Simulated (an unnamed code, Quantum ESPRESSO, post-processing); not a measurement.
# honeycomb BAs, 1 layer in an electric field, part 5 of 6

Aim: how honeycomb BAs, 1 layer screens a field along its normal, and what the field does to its bands.

Quantum ESPRESSO 7.5; plane-wave DFT, vdW-DF-cx, GBRV ultrasoft pseudopotentials made under PBE; geometry and cross-check by the unnamed code with PAW datasets.

So far. Step 11 (Ground state: field 0.3 V/Å): The dipole goes from -0.0000 to 0.0461 e Å, 0.1536 e Å per V/Å. Step 12 (Electrostatic potential): The slope in the vacuum is 0.300 eV/Å for an applied 0.30 V/Å, as it should be.

## (13) Band structure: field 0.3 V/Å

File f3.bands.in:

```
&control
  prefix = 'f3.bands'
  outdir = './out'
  pseudo_dir = './pseudo'
  calculation = 'bands'
  tefield = .true.
  dipfield = .true.
/
&system
  ibrav = 0
  nat = 2
  ntyp = 2
  ecutwfc = 40
  ecutrho = 200
  input_dft = 'vdw-df-cx'
  occupations = 'smearing'
  smearing = 'fd'
  degauss = 0.004
  edir = 3
  emaxpos = 0.97
  eopreg = 0.04
  eamp = 0.00583407
  nbnd = 10
/
&electrons
  conv_thr = 1e-07
  mixing_beta = 0.4
  electron_maxstep = 120
  mixing_mode = 'local-TF'
/
ATOMIC_SPECIES
  As  74.9216  as_pbe_v1.uspp.F.UPF
  B   10.8100  b_pbe_v1.4.uspp.F.UPF
CELL_PARAMETERS angstrom
  3.38418207329929 -0.00000000000000 0.00000000000000
  -1.69209103664964 2.93078764650908 0.00000000000000
  0.00000000000000 0.00000000000000 17.00000000000000
ATOMIC_POSITIONS crystal
  As  0.666666666667 0.333333333333 0.500000040287
  B   0.333333333333 0.666666666667 0.499999959713
K_POINTS crystal_b
4
  0.0000000000 0.0000000000 0.0000000000 14
  0.5000000000 0.0000000000 0.0000000000 14
  0.3333333333 0.3333333333 0.0000000000 14
  0.0000000000 0.0000000000 0.0000000000 1
```

Started as:

```bash
$ cp -r out/f3.save out/f3.bands.save
$ cp out/f3.xml out/f3.bands.xml
$ OMP_NUM_THREADS=1 mpirun -n 4 pw.x -nk 4 -in f3.bands.in > f3.bands.out
```

Numbers of over 12 decimals in the logs are rounded to 6 here.

Log:

```text
[banner, memory and clock lines left out]
Program PWSCF v.7.5 starts
[citation notice left out]

[...]
bravais-lattice index     =            0
     lattice parameter (alat)  =       6.3952  a.u.
     unit-cell volume          =    1137.8463 (a.u.)^3
     number of atoms/cell      =            2
     number of atomic types    =            2
     number of electrons       =         8.00
     number of Kohn-Sham states=           10
     kinetic-energy cutoff     =      40.0000  Ry
     charge density cutoff     =     200.0000  Ry
     Exchange-correlation= VDW-DF-CX
                           (   1   4  27   0   1   0   0)

[...]
PseudoPot. # 1 for As read from file:
     ./pseudo/as_pbe_v1.uspp.F.UPF
     Pseudo is Ultrasoft + core correction, Zval =  5.0
     Generated by new atomic code, or converted to UPF format
     Using radial grid of  875 points,  6 beta functions with:
                l(1) =   0
                l(2) =   0
                l(3) =   1
                l(4) =   1
                l(5) =   2
                l(6) =   2
     Q(r) pseudized with  8 coefficients,  rinner =    1.300   1.300   1.300
                                                       1.300   1.300

     PseudoPot. # 2 for B  read from file:
     ./pseudo/b_pbe_v1.4.uspp.F.UPF
     Pseudo is Ultrasoft + core correction, Zval =  3.0
     Generated by new atomic code, or converted to UPF format
     Using radial grid of  781 points,  4 beta functions with:
                l(1) =   0
                l(2) =   0
                l(3) =   1
                l(4) =   1
     Q(r) pseudized with  8 coefficients,  rinner =    1.100   1.100   1.100

     atomic species   valence    mass     pseudopotential
     As                5.00    74.92160     As( 1.00)
     B                 3.00    10.81000     B ( 1.00)

     No symmetry found

[...]
number of k points=    43  Fermi-Dirac smearing, width (Ry)=  0.0040
[...]
Dense  grid:    54295 G-vectors     FFT dimensions: (  30,  30, 150)

     Smooth grid:    38847 G-vectors     FFT dimensions: (  25,  25, 135)

     The potential is recalculated from file :
     ./out/f3.bands.save/charge-density

     negative rho (up, down):  1.911E-04 0.000E+00

     %%%%%%%%%%%%%%%%%%%%%%%%%%%%%%%%%%%%%%%%%%%%%%%%%%%%%%%%%%%%%%%%%%%%%%%%
     %                                                                      %
     % You are using vdW-DF, which was implemented by the Thonhauser group. %
     % possible and the two reviews that describe the various versions:     %
     %                                                                      %
     %                                                                      %
     % If you are calculating stress with vdW-DF, please also cite:         %
     %                                                                      %
     %                                                                      %
     %%%%%%%%%%%%%%%%%%%%%%%%%%%%%%%%%%%%%%%%%%%%%%%%%%%%%%%%%%%%%%%%%%%%%%%%

     %%%%%%%%%%%%%%%%%%%%%%%%%%%%%%%%%%%%%%%%%%%%%%%%%%%%%%%%%%%%%%%%%%%%%%%%
     %                                                                      %
     %  vdW-DF NEWS:                                                        %
     %                                                                      %
     %  * vdW-DF3 is now available. DOI: 10.1021/acs.jctc.0c00471           %
     %    use with input_dft = 'vdW-DF3-opt1' or 'vdW-DF3-opt2'             %
     %                                                                      %
     %  * Unscreened and range-separated hybrid vdW-DF-cx functionals       %
     %    DOI: 10.1063/1.4986522 and 10.1088/1361-648X/ac2ad2               %
     %    use with input_dft = 'vdW-DF-cx0'    and 'vdW-DF-ahcx'            %
     %  * Unscreened and range-separated hybrid vdW-DF2-b86r functionals    %
     %    DOI: 10.1063/1.4986522 and DOI: 10.1103/PhysRevX.12.041003        %
     %    use with input_dft = 'vdW-DF2-br0' and 'vdW-DF2-ahbr'             %
     %                                                                      %
     %%%%%%%%%%%%%%%%%%%%%%%%%%%%%%%%%%%%%%%%%%%%%%%%%%%%%%%%%%%%%%%%%%%%%%%%

     Adding external electric field

     Computed dipole along edir(3) :
        Dipole                0.0871 Ry au,          0.2214 Debye
        Dipole field          0.0010 Ry au,

        E field amplitude [Ha a.u.]:  5.8341E-03
        Potential amp.        0.3005 Ry
        Total length         30.8403 bohr

     Starting wfcs are    8 randomized atomic wfcs +    2 random wfcs

     Band Structure Calculation
     Davidson diagonalization with overlap

     ethr =  1.25E-09,  avg # of iterations = 58.3

     End of band structure calculation

          k = 0.0000 0.0000 0.0000 (  4889 PWs)   bands (ev):

   -16.6649  -6.7338  -4.3662  -4.3662   0.2667   0.9412   1.3191   1.9010
     2.0074   2.0074

          k = 0.0357 0.0206 0.0000 (  4877 PWs)   bands (ev):

   -16.6473  -6.7139  -4.4939  -4.4069   0.2886   0.9990   1.3417   1.9223
     2.0379   2.0877

[...]
```

4 MPI ranks of Arm Neoverse N1, shared host.

Band numbers count within the set of bands kept for display. The electronic bands at the labelled points (eV, zero at the highest filled level of the SCF mesh; v1 is the highest filled band, c1 the lowest empty one):

```csv
point,v3,v2,v1,c1,c2,c3,c4
Γ,-3.91,-1.54,-1.54,3.09,3.77,4.15,4.73
halfway,-5.09,-2.95,-2.76,3.23,4.16,4.73,5.21
M,-8.20,-3.59,-1.03,1.47,2.51,7.13,7.48
halfway,-8.03,-4.87,-0.70,1.34,4.47,7.24,7.47
K,-7.88,-5.98,0.00,0.79,6.41,6.66,8.42
halfway,-5.48,-3.65,-2.64,4.20,4.50,4.67,5.56
Γ,-3.91,-1.54,-1.54,3.09,3.77,4.15,4.73
```

The electronic bands as a text plot (rows in eV, shown from -8.0 to 4.8 only):

```
    4.6 |++++++++  ++              +                ++++ ++++ +++
    4.0 |+++++++ ++++             +                 +++++++++++++
    3.5 |    ++++++  ++         ++                 +     ++++
    3.0 |++++      +++++       +                 ++          ++++
    2.4 |               +++++++                ++
    1.9 |                 +                   +
    1.4 |                  +++++++++++      ++
    0.8 |                             ++++++
    0.3 |
   -0.2 |                            *******
   -0.8 |                    ********       ***
   -1.3 |**               ***                  **               *
   -1.9 | ******       ***                       **        *****
   -2.4 |    *  ***  **                            ***   **  *
   -2.9 |     **   ****                               ***  **
   -3.5 |     *****    ********                     *********
   -4.0 |*****  *              **                  *    *    ****
   -4.5 |        **              **              **
   -5.1 |          *               **          **     **
   -5.6 |           *                **     ***     **
   -6.1 |            **                *****       *
   -6.7 |              *                         **
   -7.2 |               **                     **
   -7.7 |                 *         ***********
         Γ                   M           K                      Γ
```

Upper empty bands that drop with the field can be states of the vacuum, held by the sawtooth; they depend on the cell's width.

Along this path the valence top lies at K and the conduction bottom at K.

## (14) Density by pp.x

plot_num = 0 writes the valence density.

File f0.rho.in:

```
&inputpp
  prefix = 'f0'
  outdir = './out'
  filplot = 'f0.rho.dat'
  plot_num = 0
/
```

Started as:

```bash
$ OMP_NUM_THREADS=1 mpirun -n 4 pp.x -in f0.rho.in > f0.rho.out
```

Log:

```text
[banner, memory and clock lines left out]
Program POST-PROC v.7.5 starts

          URL

     ./out/f0.save/

     IMPORTANT: XC functional enforced from input :
     Exchange-correlation= VDW-DF-CX
                           (   1   4  27   0   1   0   0)
     Any further DFT definition will be discarded
     Please, verify this is what you really want

     negative rho (up, down):  1.914E-04 0.000E+00

     %%%%%%%%%%%%%%%%%%%%%%%%%%%%%%%%%%%%%%%%%%%%%%%%%%%%%%%%%%%%%%%%%%%%%%%%
     %                                                                      %
     % You are using vdW-DF, which was implemented by the Thonhauser group. %
     % possible and the two reviews that describe the various versions:     %
     %                                                                      %
     %                                                                      %
     % If you are calculating stress with vdW-DF, please also cite:         %
     %                                                                      %
     %                                                                      %
     %%%%%%%%%%%%%%%%%%%%%%%%%%%%%%%%%%%%%%%%%%%%%%%%%%%%%%%%%%%%%%%%%%%%%%%%

     %%%%%%%%%%%%%%%%%%%%%%%%%%%%%%%%%%%%%%%%%%%%%%%%%%%%%%%%%%%%%%%%%%%%%%%%
     %                                                                      %
     %  vdW-DF NEWS:                                                        %
     %                                                                      %
     %  * vdW-DF3 is now available. DOI: 10.1021/acs.jctc.0c00471           %
     %    use with input_dft = 'vdW-DF3-opt1' or 'vdW-DF3-opt2'             %
     %                                                                      %
     %  * Unscreened and range-separated hybrid vdW-DF-cx functionals       %
     %    DOI: 10.1063/1.4986522 and 10.1088/1361-648X/ac2ad2               %
     %    use with input_dft = 'vdW-DF-cx0'    and 'vdW-DF-ahcx'            %
     %  * Unscreened and range-separated hybrid vdW-DF2-b86r functionals    %
     %    DOI: 10.1063/1.4986522 and DOI: 10.1103/PhysRevX.12.041003        %
     %    use with input_dft = 'vdW-DF2-br0' and 'vdW-DF2-ahbr'             %
     %                                                                      %
     %%%%%%%%%%%%%%%%%%%%%%%%%%%%%%%%%%%%%%%%%%%%%%%%%%%%%%%%%%%%%%%%%%%%%%%%

     Adding external electric field

     Computed dipole along edir(3) :
        Dipole               -0.0000 Ry au,         -0.0000 Debye
        Dipole field         -0.0000 Ry au,

        Potential amp.        0.0000 Ry
        Total length         30.8403 bohr

     Calling punch_plot, plot_num =   0
     Writing data to file  f0.rho.dat
     Message from routine chdens:
     namelist plot not found or invalid, exiting

Note: The following floating-point exceptions are signalling: IEEE_UNDERFLOW_FLAG
Note: The following floating-point exceptions are signalling: IEEE_UNDERFLOW_FLAG
Note: The following floating-point exceptions are signalling: IEEE_UNDERFLOW_FLAG
Note: The following floating-point exceptions are signalling: IEEE_UNDERFLOW_FLAG
```

Read from the output:

| Property | Result |
| --- | --- |
| electrons by integration | 8.000 e |

Mean over planes. The valence density, planar mean by z:

z (Å), valence density, planar mean (e/Å³) and a bar:
```
      4.5      0.000 
      5.0      0.000 
      5.5      0.001 
      6.0      0.002 
      6.5      0.010 #
      7.0      0.042 ###
      7.5      0.155 ##########
      8.0      0.361 ######################
      8.5      0.489 ##############################
      9.0      0.361 ######################
      9.5      0.155 ##########
     10.0      0.042 ###
     10.5      0.010 #
     11.0      0.002 
     11.5      0.001 
     12.0      0.000 
     12.5      0.000
```

Valence density in the ca plane at fractional y = 0.333, with atoms of As within 0.2 Å of it. It is the smooth field of the valence electrons, not physical close to the nuclei.

Ten steps, logarithmic in the rise over the least value, from '0' (0.0 e/Å³) to '9' (1.7 e/Å³), each cell a mean:
```
00000000000000000135677764210000000000000000
00000000000000000246766765310000000000000000
00000000000000000246779675310000000000000000
00000000000000000235766765310000000000000000
00000000000000000135677764210000000000000000
00000000000000000124566653100000000000000000
00000000000000000123566543100000000000000000
00000000000000000124566653100000000000000000
```
Columns run along c (17.0 Å), rows up along a (3.4 Å). Atoms in or near the plane, at fractional coordinates: As at (0.50, 0.67).

The density integrates to 8.000 electrons, as the 8 of the input ask.

## (15) Density by pp.x

File f2.rho.in:

```
&inputpp
  prefix = 'f2'
  outdir = './out'
  filplot = 'f2.rho.dat'
  plot_num = 0
/
```

Started as:

```bash
$ OMP_NUM_THREADS=1 mpirun -n 4 pp.x -in f2.rho.in > f2.rho.out
```

Hardware: 4 MPI ranks.

## (16) Charge moved by a field of 0.2 V/Å

Numbers from this step:

- largest charge moved across a plane: 0.001028 e/Å²
- dipole step: -0.5603 eV

Table of planar mean by z:

```csv
z (Å),planar mean (e/Å³)
2,1.2e-8
3,1.7e-7
4,2.2e-6
5,2.2e-5
6,1.4e-4
7,6.8e-4
8,5.7e-5
9,-7.6e-5
10,-6.8e-4
11,-1.4e-4
12,-1.9e-5
13,-1.6e-6
14,-1.1e-7
15,-6.6e-9
```

The running integral, electrons below z by z:

```csv
z (Å),"running integral, electrons below z (e/Å²)"
3,7.2e-8
4,9.7e-7
5,1.1e-5
6,8.5e-5
7,5.0e-4
8,0.00103
9,0.00102
10,4.0e-4
11,6.2e-5
12,6.9e-6
13,5.1e-7
14,3.2e-8
```

## (17) Polarisability from the dipole between 0 and 0.1 V/A

Read from the output:

```
change of slope in the vacuum : 0.09999 eV/Å
polarisability a cell         : 2.210 Å³
sheet polarisability 4πα/A    : 2.800 Å
```

Table of change of the potential energy, second field less first by z:

```csv
z (Å),"change of the potential energy, second field less first (eV)"
0.0,-0.354
0.5,-0.659
1.0,-0.609
1.5,-0.559
2.0,-0.509
2.5,-0.459
3.0,-0.409
3.5,-0.359
4.0,-0.309
4.5,-0.260
5.0,-0.210
5.5,-0.161
6.0,-0.113
6.5,-0.0683
7.0,-0.0321
7.5,-0.0109
8.0,-0.00401
8.5,0
9.0,0.00398
9.5,0.0110
10.0,0.0327
10.5,0.0692
11.0,0.114
11.5,0.162
12.0,0.211
12.5,0.261
13.0,0.311
13.5,0.361
14.0,0.411
14.5,0.461
15.0,0.511
15.5,0.561
16.0,0.611
16.5,0.591
```

## (18) Dipole against field

Table of dipole along the normal, dipole moment by applied field:

```csv
applied field (V/Å),"dipole along the normal, dipole moment (e·Å)"
0.000,0
0.100,0.0153
0.200,0.0307
0.300,0.0461
```

## (19) Cross-check with the unnamed code: field 0.1 V/Å

A second code with its own PAW datasets, on the same atoms.

Level of this step: plane-wave DFT, PBE, unnamed-code PAW (unnamed code).

File input.yaml:

```yaml
crystal:
  lattice:
    - [3.3841820733, 0.0, 0.0]
    - [-1.6920910366, 2.9307876465, 0.0]
    - [0.0, 0.0, 17.0]
  atoms:
    - { symbol: As, position: [0.6666666667, 0.3333333333, 0.5000000403] }
    - { symbol: B, position: [0.3333333333, 0.6666666667, 0.4999999597] }
kpoints:
  mp_grid: { grid: [12, 12, 1] }
hamiltonian:
  xc: pbe
scf:
  occupations: { method: fermi_dirac, width: 0.054 }
  convergence: { dr2_threshold: 1.0e-09 }
efield:
  axis: 3
  dipole_correction: true
  ramp_position: 0.97
  ramp_width: 0.04
  amplitude: 0.1
output:
  write_potential: true
  write_density: true
  volumetric_format: npy
```

Started as:

```bash
$ dft run input.yaml --threads 4 --pin off --max-ram 8192MiB --backend cpu --events-out ev --progress --plain --runs-dir out
```

Log:

```text
[...]
Crystal: 2 atoms, lattice volume = 168.611 Å³
Basis set: ecut = 420 eV, 3309 PW (Γ)
Bands: 13, of which v1, the nominal top of the filled ones, is band 9 counted from 1 (8 counted from 0)
Symmetry: 6 space group operations
k-points: 19 of 144 (time reversal used)
[...]
SCF iter   1: F=—  HF=-5011.997060 eV  |F-HF|=—  |Δ(HF+E_count)|=         —  Δρ=3.10e-2  dr2=2.25e0  ethr=3.10e-3  p=0.016 e·Å  D=1.69e-2 V/Å  ΔV_dip=-0.29 eV  dr2_dipole=6.37e-6  V_vac-E_F(+/−)=6.75/5.49 eV  ⟨swp⟩=6.4  Hψ=1570  notcnv=0
[...]
SCF iter  10: F=-5011.344096 eV  HF=-5011.344096 eV  |F-HF|=1.81e-10  |Δ(HF+E_count)|=   4.70e-9  Δρ=5.25e-7  dr2=4.81e-10  ethr=5.56e-12  p=0.015 e·Å  D=1.64e-2 V/Å  ΔV_dip=-0.28 eV  dr2_dipole=4.41e-16  V_vac-E_F(+/−)=5.12/3.85 eV  ⟨swp⟩=4.6  Hψ=1177  notcnv=0
SCF 1 converged in 10 iterations: F = -5011.344096 eV  dr2 = 4.81e-10
[...]
SCF converged after 10 iterations
Free energy (F): -5011.344096 eV
[...]
Internal energy: -5011.344074 eV  (E = F + TS)
E sigma→0 (E₀):  -5011.344085 eV
Entropy (-TS):   -0.000021 eV (-0.011 meV/atom)
Fermi energy:    -1.977658 eV
Dipole field:    D = 0.016395 V/Å  (p = 0.015277 e·Å, saw-weighted, corrected)
Work function:   not extracted (applied field tilts the vacuum); planar V_es + V_field profile in the machine report
[...]
--- Band table (eV; the first three rows and the last of 19) ---
  k-point 0: bands = [... 5 lower, -16.1769, -6.2734, -3.8905, -3.8905, 1.2281, 1.4278, 2.3018, 2.4629]
  k-point 1: bands = [... 5 lower, -16.0810, -6.1647, -4.5251, -4.1000, 1.3567, 1.5824, 2.4160, 2.7247]
  k-point 2: bands = [... 5 lower, -15.7966, -5.9024, -5.8417, -4.5857, 1.2897, 1.7411, 2.7593, 3.2105]
  k-point 18: bands = [... 5 lower, -13.2914, -10.2454, -8.3374, -2.3569, -1.5984, 4.0625, 4.2499, 6.1214]
```

It took 2.7 s on 4 threads; peak memory 0.38 GiB; 9.9 s of CPU time.

This step gave:

| Item | Value |
| --- | --- |
| free energy | -5011.3441 eV |
| Fermi energy | -1.978 eV |
| gap by band count | 0.7585 eV |
| dipole along the normal | 0.01528 e·Å |

At 0.1 V/Å the unnamed code's dipole is 0.0153 e Å against 0.0153 from pw.x, under another functional.

## (20) The same in the unnamed code: field -0.1 V/Å

input.yaml is the input of step 19 with these lines changed:

```diff
@@ -20,3 +20,3 @@
   ramp_width: 0.04
-  amplitude: 0.1
+  amplitude: -0.1
 output:
```

Log:

```text
[...]
Crystal: 2 atoms, lattice volume = 168.611 Å³
Basis set: ecut = 420 eV, 3309 PW (Γ)
Bands: 13, of which v1, the nominal top of the filled ones, is band 9 counted from 1 (8 counted from 0)
Symmetry: 6 space group operations
k-points: 19 of 144 (time reversal used)
[...]
--- Band table (eV; the first three rows and the last of 19) ---
  k-point 0: bands = [... 5 lower, -16.2054, -6.3018, -3.9190, -3.9190, 1.2004, 1.3998, 2.2805, 2.4345]
  k-point 1: bands = [... 5 lower, -16.1094, -6.1931, -4.5536, -4.1284, 1.3291, 1.5543, 2.3947, 2.6974]
  k-point 2: bands = [... 5 lower, -15.8251, -5.9308, -5.8701, -4.6141, 1.2613, 1.7138, 2.7372, 3.2485]
  k-point 18: bands = [... 5 lower, -13.3198, -10.2739, -8.3658, -2.3853, -1.6268, 4.0340, 4.2214, 6.0930]
[key lines of the parts left out:]
SCF converged after 10 iterations
Free energy (F): -5011.344096 eV
Fermi energy:    -2.006082 eV
Dipole field:    D = -0.016396 V/Å  (p = -0.015277 e·Å, saw-weighted, corrected)
```

It took 2.7 s on 4 threads; peak memory 0.38 GiB.

Numbers from this step:

```
Fermi energy            : -2.006 eV
dipole along the normal : -0.01528 e·Å
```

## (21) Dipole against field, the unnamed code

Dipole along the normal, dipole moment against applied field:

```csv
applied field (V/Å),"dipole along the normal, dipole moment (e·Å)"
-0.1000,-0.0153
0.0000,1.3e-5
0.1000,0.0153
```

(Continued in part 6 of 6.)

[Logs are printed without paths, hosts, clocks, repeated set-up lines and the standing remarks that a program may print on its own settings, such as how far it seeks lower states.]

[Hosts, paths, dates, database ids (printed as entryN), source tags and the programs' standing remarks are cut or masked in the printed files.]

[Maps of the electrostatic potential energy from the unnamed code leave out the sawtooth potential of an applied field or a dipole correction, so their vacuum need not be flat; planar profiles and work functions include it.]
